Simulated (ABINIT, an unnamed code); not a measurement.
# YOF (P4/nmm): changed settings of a GW run in ABINIT

Aim: change inputs of a GW run on YOF (P4/nmm) and see what moves.

Method: LDA and many-body steps on it, plane waves, in ABINIT 10.8.3.

## Step 1: The starting structure

It takes space group P4/nmm (No. 129, tetragonal). Conventional cell: a = 3.832 Å, b = 3.832 Å, c = 5.447 Å, α = 90.00°, β = 90.00°, γ = 90.00°. Y has 4 O at 2.24 Å and 4 F at 2.48 Å nearest. Nearest to O lie 4 Y at 2.24 Å. F has 4 Y at 2.48 Å nearest. Farther neighbours and most contacts between anions are not listed.

The cell and positions are those that the Materials Project relaxed with its own functionals (PBE, PBE+U or r2SCAN), kept fixed.

## Step 2: Screening, 4×4×2 mesh, 121 bands, screening to 141.5 eV

This step: ABINIT 10.8.3; RPA screening on LDA, plane waves, norm-conserving pseudopotentials.

The RPA dielectric matrix is built and inverted for each q.

Contents of run.abi:

```
acell 3*1.0 Angstrom
rprim 
  3.832268950000 0.000000000000 0.000000000000
  0.000000000000 3.832268950000 0.000000000000
  0.000000000000 0.000000000000 5.446658780000
ntypat 3
znucl 39 8 9
natom 6
typat 1 1 2 2 3 3
xred 
  0.500000000000 0.000000000000 0.711475520000
  0.000000000000 0.500000000000 0.288524480000
  0.000000000000 0.000000000000 0.500000000000
  0.500000000000 0.500000000000 0.500000000000
  0.500000000000 0.500000000000 0.000000000000
  0.000000000000 0.000000000000 0.000000000000
pp_dirpath "pseudos"
pseudos "Y.upf, O.upf, F.upf"
ecut 36
ngkpt 4 4 2
nshiftk 1
shiftk 0 0 0
kptopt 1
chksymbreak 0
istwfk *1
occopt 1
irdwfk 1
optdriver 3
nband 121
ecuteps 5.2
inclvkb 2
awtr 1
symchi 1
indata_prefix "in"
outdata_prefix "out"
tmpdata_prefix "tmp"
```

Run with:

```console
$ OMP_NUM_THREADS=1 mpirun -n 4 abinit run.abi > log
```

Output:

```text
.Version 10.8.3 of ABINIT. v10.8.2 released Aug 2026.

 Symmetries : space group P4/n m m (#129); Bravais tP (primitive tetrag.)
[... echo of the input left out ...]
== DATASET  1 ==================================================================
-   mpi_nproc: 4, omp_nthreads: 1 (-1 if OMP is not activated)

--- !DatasetInfo
iteration_state: {dtset: 1, }
dimensions: {natom: 6, nkpt: 12, mband: 121, nsppol: 1, nspinor: 1, nspden: 1, mpw: 5612, }
cutoff_energies: {ecut:  36.0, pawecutdg:  -1.0, }
electrons: {nelect:   4.80000000E+01, charge:   0.00000000E+00, occopt:   1.00000000E+00, tsmear:   1.00000000E-02, }

 SCREENING: Calculation of the susceptibility and dielectric matrices

 Based on a program developped by R.W. Godby, V. Olevano, G. Onida, and L. Reining.
 Incorporated in ABINIT by V. Olevano, G.-M. Rignanese, and M. Torrent.
.Using double precision arithmetic ; gwpc =  8

[... cell and pseudopotentials left out ...]
--------------------------------------------------------------------------------

 ==== K-mesh for the wavefunctions ====
 Number of points in the irreducible wedge :    12
[... list of points left out ...]
 Together with 16 symmetry operations and time-reversal symmetry
 yields    32 points in the full Brillouin Zone.

 ==== Q-mesh for the screening function ====
 Number of points in the irreducible wedge :    12
[... list of points left out ...]
 Together with 16 symmetry operations and time-reversal symmetry
 yields    32 points in the full Brillouin Zone.

 setmesh: FFT mesh size selected  =    30x   30x   40
          total number of points  =        36000

 vcoul_init : cutoff-mode = AUXILIARY_FUNCTION
 q-points for optical limit:   1
     1)      0.000010    0.000020    0.000030

- screening: taking advantage of time-reversal symmetry
- Maximum band index for partially occupied states nbvw = 24
- Remaining bands to be divided among processors   nbcw = 97
- Number of bands treated by each node ~24

 Number of electrons calculated from density =   48.0000; Expected =   48.0000
 average of density, n =  0.088921
 r_s =    1.3899
 omega_plasma =   28.7645 [eV]

 calculating chi0 at frequencies [eV] :
  1    0.000000E+00    0.000000E+00
  2    0.000000E+00    2.876450E+01

--------------------------------------------------------------------------------
  q-point number  1        q = ( 0.000000, 0.000000, 0.000000) [r.l.u.]
--------------------------------------------------------------------------------
[... chi0 elements left out ...]
 For q-point:  0.000010 0.000020 0.000030
  dielectric constant =   3.2766
  dielectric constant without local fields =   3.6263

  Average fulfillment of the sum rule on Im[epsilon] for q-point    1 :     58.90  [%]
[... wings left out ...]
  q-point number  2        q = ( 0.250000, 0.000000, 0.000000) [r.l.u.]
--------------------------------------------------------------------------------
[... chi0 elements left out ...]
  Average fulfillment of the sum rule on Im[epsilon] for q-point    2 :     69.34  [%]

 [... 10 further q-points ...]
```

Run time: 1.7 min. Hardware: 4 MPI ranks of Intel Xeon Platinum 8559C (Emerald Rapids), shared host; peak memory 1.9 GiB.

Numbers from this step:

- ε∞ with local fields, on this mesh, along the program's q direction: 3.277
- the same without local fields: 3.626
- plasma frequency: 28.76 eV
- plane waves in the screening matrix: 319

Local fields lower ε∞ by 10 %. On a Γ-centred mesh this coarse the value itself is usually too large, while a short band sum pulls it down.

## Step 3: Base

The self-energy is evaluated for the states that the input lists, and the levels follow from it, in one-shot runs by the linearised quasiparticle equation.

This step: G0W0 on LDA, plane waves, norm-conserving pseudopotentials.

run.abi: that of step 2 with these lines changed.

```diff
@@ -27,8 +27,17 @@
 irdwfk 1
-optdriver 3
+optdriver 4
 nband 121
+gwcalctyp 0
+ecutsigx 36
+symsigma 1
+nkptgw 2
+kptgw 
+  0.2500000000 0.2500000000 0.5000000000
+  0.0000000000 0.0000000000 0.0000000000
+bdgw 
+  23 26
+  23 26
 ecuteps 5.2
-inclvkb 2
-awtr 1
-symchi 1
+irdscr 1
+ppmodel 1
 indata_prefix "in"
```

Output:

```text
.Version 10.8.3 of ABINIT. v10.8.2 released Aug 2026.

 Symmetries : space group P4/n m m (#129); Bravais tP (primitive tetrag.)
[... echo of the input left out ...]
== DATASET  1 ==================================================================
-   mpi_nproc: 4, omp_nthreads: 1 (-1 if OMP is not activated)

--- !DatasetInfo
iteration_state: {dtset: 1, }
dimensions: {natom: 6, nkpt: 12, mband: 121, nsppol: 1, nspinor: 1, nspden: 1, mpw: 5612, }
cutoff_energies: {ecut:  36.0, pawecutdg:  -1.0, }
electrons: {nelect:   4.80000000E+01, charge:   0.00000000E+00, occopt:   1.00000000E+00, tsmear:   1.00000000E-02, }

 SIGMA: Calculation of the GW corrections

 Based on a program developped by R.W. Godby, V. Olevano, G. Onida, and L. Reining.
 Incorporated in ABINIT by V. Olevano, G.-M. Rignanese, and M. Torrent.
.Using double precision arithmetic ; gwpc =  8

[... cell and pseudopotentials left out ...]
--------------------------------------------------------------------------------

 ==== K-mesh for the wavefunctions ====
 Number of points in the irreducible wedge :    12
[... list of points left out ...]
 Together with 16 symmetry operations and time-reversal symmetry
 yields    32 points in the full Brillouin Zone.

 ==== Q-mesh for screening function ====
 Number of points in the irreducible wedge :    12
[... list of points left out ...]
 Together with 16 symmetry operations and time-reversal symmetry
 yields    32 points in the full Brillouin Zone.

 vcoul_init : cutoff-mode = AUXILIARY_FUNCTION
 q-points for optical limit:   1
     1)      0.000010    0.000020    0.000030
 setmesh: FFT mesh size selected  =    40x   40x   60
          total number of points  =        96000

 Number of electrons calculated from density =   48.0000; Expected =   48.0000
 average of density, n =  0.088921
 r_s =    1.3899
 omega_plasma =   28.7645 [eV]

 === KS Band Gaps ===
  >>>> For spin  1
   Minimum direct gap =   5.0731 [eV], located at k-point      :   0.0000  0.0000  0.0000
   Fundamental gap    =   4.8227 [eV], Top of valence bands at :   0.2500  0.2500  0.5000
                                       Bottom of conduction at :   0.0000  0.0000  0.0000
 SIGMA fundamental parameters:
 PLASMON POLE MODEL  1
 number of plane-waves for SigmaX                 5511
 number of plane-waves for SigmaC and W            319
 number of plane-waves for wavefunctions          5511
 number of bands                                   121
 number of independent spin polarizations            1
 number of spinorial components                      1
 number of k-points in IBZ                          12
 number of q-points in IBZ                          12
 number of symmetry operations                      16
 number of k-points in BZ                           32
 number of q-points in BZ                           32
 number of frequencies for dSigma/dE                 9
 frequency step for dSigma/dE [eV]                0.25
 number of omega for Sigma on real axis              0
 max omega for Sigma on real axis  [eV]           0.00
 zcut for avoiding poles [eV]                     0.10

 EPSILON^-1 parameters (SCR file):
 dimension of the eps^-1 matrix on file            319
 dimension of the eps^-1 matrix used               319
 number of plane-waves for wavefunctions          5511
 number of bands                                   121
 number of q-points in IBZ                          12
 number of frequencies                               2
 number of real frequencies                          1
 number of imag frequencies                          1

 matrix elements of self-energy operator (all in [eV])

 Perturbative Calculation

--- !SelfEnergy_ee
iteration_state: {dtset: 1, }
kpoint     : [   0.250,    0.250,    0.500, ]
spin       : 1
KS_gap     :    5.391
QP_gap     :    7.665
Delta_QP_KS:    2.274
data: !SigmaeeData |
     Band     E0 <VxcDFT>   SigX SigC(E0)      Z dSigC/dE  Sig(E)    E-E0       E
       23   3.641 -18.933 -24.535   4.655   0.797  -0.255 -19.687  -0.755   2.886
       24   5.082 -19.753 -24.953   4.517   0.798  -0.254 -20.298  -0.545   4.537
       25  10.473 -12.622  -6.982  -3.618   0.855  -0.169 -10.892   1.729  12.202
       26  11.124 -13.739  -7.725  -3.741   0.848  -0.179 -11.811   1.928  13.052

--- !SelfEnergy_ee
iteration_state: {dtset: 1, }
kpoint     : [   0.000,    0.000,    0.000, ]
spin       : 1
KS_gap     :    5.073
QP_gap     :    6.910
Delta_QP_KS:    1.837
data: !SigmaeeData |
     Band     E0 <VxcDFT>   SigX SigC(E0)      Z dSigC/dE  Sig(E)    E-E0       E
       23   4.831 -19.284 -24.430   4.439   0.799  -0.252 -19.849  -0.564   4.267
       24   4.831 -19.284 -24.430   4.439   0.799  -0.252 -19.849  -0.564   4.267
       25   9.904 -10.716  -5.706  -3.539   0.865  -0.156  -9.444   1.273  11.177
       26  10.613 -13.462  -7.976  -3.397   0.847  -0.181 -11.693   1.769  12.382

== END DATASET(S) ==============================================================
================================================================================

 -outvars: echo values of variables after computation  --------
           etotal      0.0000000000E+00
            nband         121
             nkpt          12
          spgroup         129
 [... the other variables as echoed above ...]

 Calculation completed.
```

Run time: 20 s. Hardware: 4 MPI ranks; peak memory 1.6 GiB; 78 s of CPU time.

Numbers from this step:

- G0W0 gap on the points computed: 6.64 eV
- starting gap on the mesh: 4.823 eV
- k of the valence top: 0.25, 0.25, 0.5
- k of the conduction bottom: 0, 0, 0
- Z at the valence top: 0.798
- Z at the conduction bottom: 0.865
- least direct G0W0 gap on the computed points: 6.910 eV

The gap on the mesh goes from 4.82 eV to 6.64 eV, a correction of +1.82 eV.

## Step 4: No symmetry in the self-energy

run.abi: that of step 3 with these lines changed.

```diff
@@ -31,3 +31,3 @@
 ecutsigx 36
-symsigma 1
+symsigma 0
 nkptgw 2
```

Output:

```text
.Version 10.8.3 of ABINIT. v10.8.2 released Aug 2026.

 Symmetries : space group P4/n m m (#129); Bravais tP (primitive tetrag.)
[... echo of the input left out ...]
== DATASET  1 ==================================================================
-   mpi_nproc: 4, omp_nthreads: 1 (-1 if OMP is not activated)

--- !DatasetInfo
iteration_state: {dtset: 1, }
dimensions: {natom: 6, nkpt: 12, mband: 121, nsppol: 1, nspinor: 1, nspden: 1, mpw: 5612, }
cutoff_energies: {ecut:  36.0, pawecutdg:  -1.0, }
electrons: {nelect:   4.80000000E+01, charge:   0.00000000E+00, occopt:   1.00000000E+00, tsmear:   1.00000000E-02, }

 SIGMA: Calculation of the GW corrections

 Based on a program developped by R.W. Godby, V. Olevano, G. Onida, and L. Reining.
 Incorporated in ABINIT by V. Olevano, G.-M. Rignanese, and M. Torrent.
.Using double precision arithmetic ; gwpc =  8

[... cell and pseudopotentials left out ...]
--------------------------------------------------------------------------------

 ==== K-mesh for the wavefunctions ====
 Number of points in the irreducible wedge :    12
[... list of points left out ...]
 Together with 16 symmetry operations and time-reversal symmetry
 yields    32 points in the full Brillouin Zone.

 ==== Q-mesh for screening function ====
 Number of points in the irreducible wedge :    12
[... list of points left out ...]
 Together with 16 symmetry operations and time-reversal symmetry
 yields    32 points in the full Brillouin Zone.

 vcoul_init : cutoff-mode = AUXILIARY_FUNCTION
 q-points for optical limit:   1
     1)      0.000010    0.000020    0.000030
 setmesh: FFT mesh size selected  =    40x   40x   60
          total number of points  =        96000

 Number of electrons calculated from density =   48.0000; Expected =   48.0000
[...]
number of omega for Sigma on real axis              0
 max omega for Sigma on real axis  [eV]           0.00
 zcut for avoiding poles [eV]                     0.10

 EPSILON^-1 parameters (SCR file):
 dimension of the eps^-1 matrix on file            319
 dimension of the eps^-1 matrix used               319
 number of plane-waves for wavefunctions          5511
 number of bands                                   121
 number of q-points in IBZ                          12
 number of frequencies                               2
 number of real frequencies                          1
 number of imag frequencies                          1

 matrix elements of self-energy operator (all in [eV])

 Perturbative Calculation

--- !SelfEnergy_ee
iteration_state: {dtset: 1, }
kpoint     : [   0.250,    0.250,    0.500, ]
spin       : 1
KS_gap     :    5.391
QP_gap     :    7.665
Delta_QP_KS:    2.274
data: !SigmaeeData |
     Band     E0 <VxcDFT>   SigX SigC(E0)      Z dSigC/dE  Sig(E)    E-E0       E
       23   3.641 -18.933 -24.535   4.655   0.797  -0.255 -19.687  -0.755   2.886
       24   5.082 -19.753 -24.953   4.517   0.798  -0.254 -20.298  -0.545   4.537
       25  10.473 -12.622  -6.982  -3.618   0.855  -0.169 -10.892   1.729  12.202
[...]
--- !SelfEnergy_ee
iteration_state: {dtset: 1, }
kpoint     : [   0.000,    0.000,    0.000, ]
spin       : 1
KS_gap     :    5.073
QP_gap     :    6.910
Delta_QP_KS:    1.837
data: !SigmaeeData |
     Band     E0 <VxcDFT>   SigX SigC(E0)      Z dSigC/dE  Sig(E)    E-E0       E
[...]
25   9.904 -10.716  -5.706  -3.539   0.865  -0.156  -9.444   1.273  11.177
       26  10.613 -13.462  -7.976  -3.397   0.847  -0.181 -11.693   1.769  12.382

== END DATASET(S) ==============================================================
================================================================================

 -outvars: echo values of variables after computation  --------
           etotal      0.0000000000E+00
            nband         121
             nkpt          12
          spgroup         129
 [... the other variables as echoed above ...]

 Calculation completed.
```

The job ended after 37 s (4 MPI ranks; peak memory 1.6 GiB).

This step gave:

- G0W0 gap on the points computed: 6.64 eV
- starting gap on the mesh: 4.823 eV
- k of the valence top: 0.25, 0.25, 0.5
- k of the conduction bottom: 0, 0, 0
- Z at the valence top: 0.798
- Z at the conduction bottom: 0.865
- least direct G0W0 gap on the computed points: 6.910 eV

Against G0W0 in ABINIT (4×4×2 mesh, 121 bands, screening to 141.5 eV, Godby-Needs plasmon pole), the gap moves by +0.000 eV.

## Step 5: The runs together

Times are wall times on 4 MPI ranks of Intel Xeon Platinum 8559C (Emerald Rapids), shared host, good to a factor of about two. A run's time includes the screening step that it read.

```
                           run   mesh  bands  screening cutoff (eV)  DFT gap (eV)  gap on the mesh (eV)  direct (eV)  ε∞ used     time
                          base  4×4×2    121                  141.5         4.823                 6.640        6.910     3.28  2.1 min
no symmetry in the self-energy  4×4×2    121                  141.5         4.823                 6.640        6.910     3.28  2.3 min
```

## Step 6: Outcome

| Item | Value |
| --- | --- |
| base | 6.640 eV |
| no symmetry in the self-energy | 6.640 eV |
| known limits | not at the basis limit; no spin-orbit coupling; coarse k mesh |

**Reading.** No symmetry in the self-energy: no change against base (keys changed: symsigma). Bands and cutoff are finite, so the gap is not at the basis limit. The miss can reach some tenths of an eV and take either sign; the mesh is an error of its own. In the G0W0 runs levels were corrected at 2 k points alone, so a gap called «on the mesh» is the least over those, and an edge elsewhere would be missed. The 4×4×2 mesh is coarse for this cell, which bears on the long-range parts of exchange and screening. The many-body steps are scalar-relativistic: spin-orbit coupling is not in them.

[Paths, hosts, dates, memory and timing lines, banners, echoed tables and standing remarks are left out of the program output.]

[Logs are printed without paths, hosts, clocks, repeated set-up lines and the standing remarks that a program may print on its own settings, such as how far it seeks lower states.]

[Runs of the session that timed out or met a known fault of the program may be left out.]

[Hosts, paths, dates, database ids (printed as entryN), source tags and the programs' standing remarks are cut or masked in the printed files.]

[G0W0 gaps are taken among the corrected bands and points alone; a level outside them can change the order at an edge.]

[Where the unnamed code stands beside ABINIT at settings called matched, ABINIT's density can come from a denser mesh and the files from another edition; pairs whose starting gaps differed by over 0.03 eV were left out, so agreement reads better than it is.]
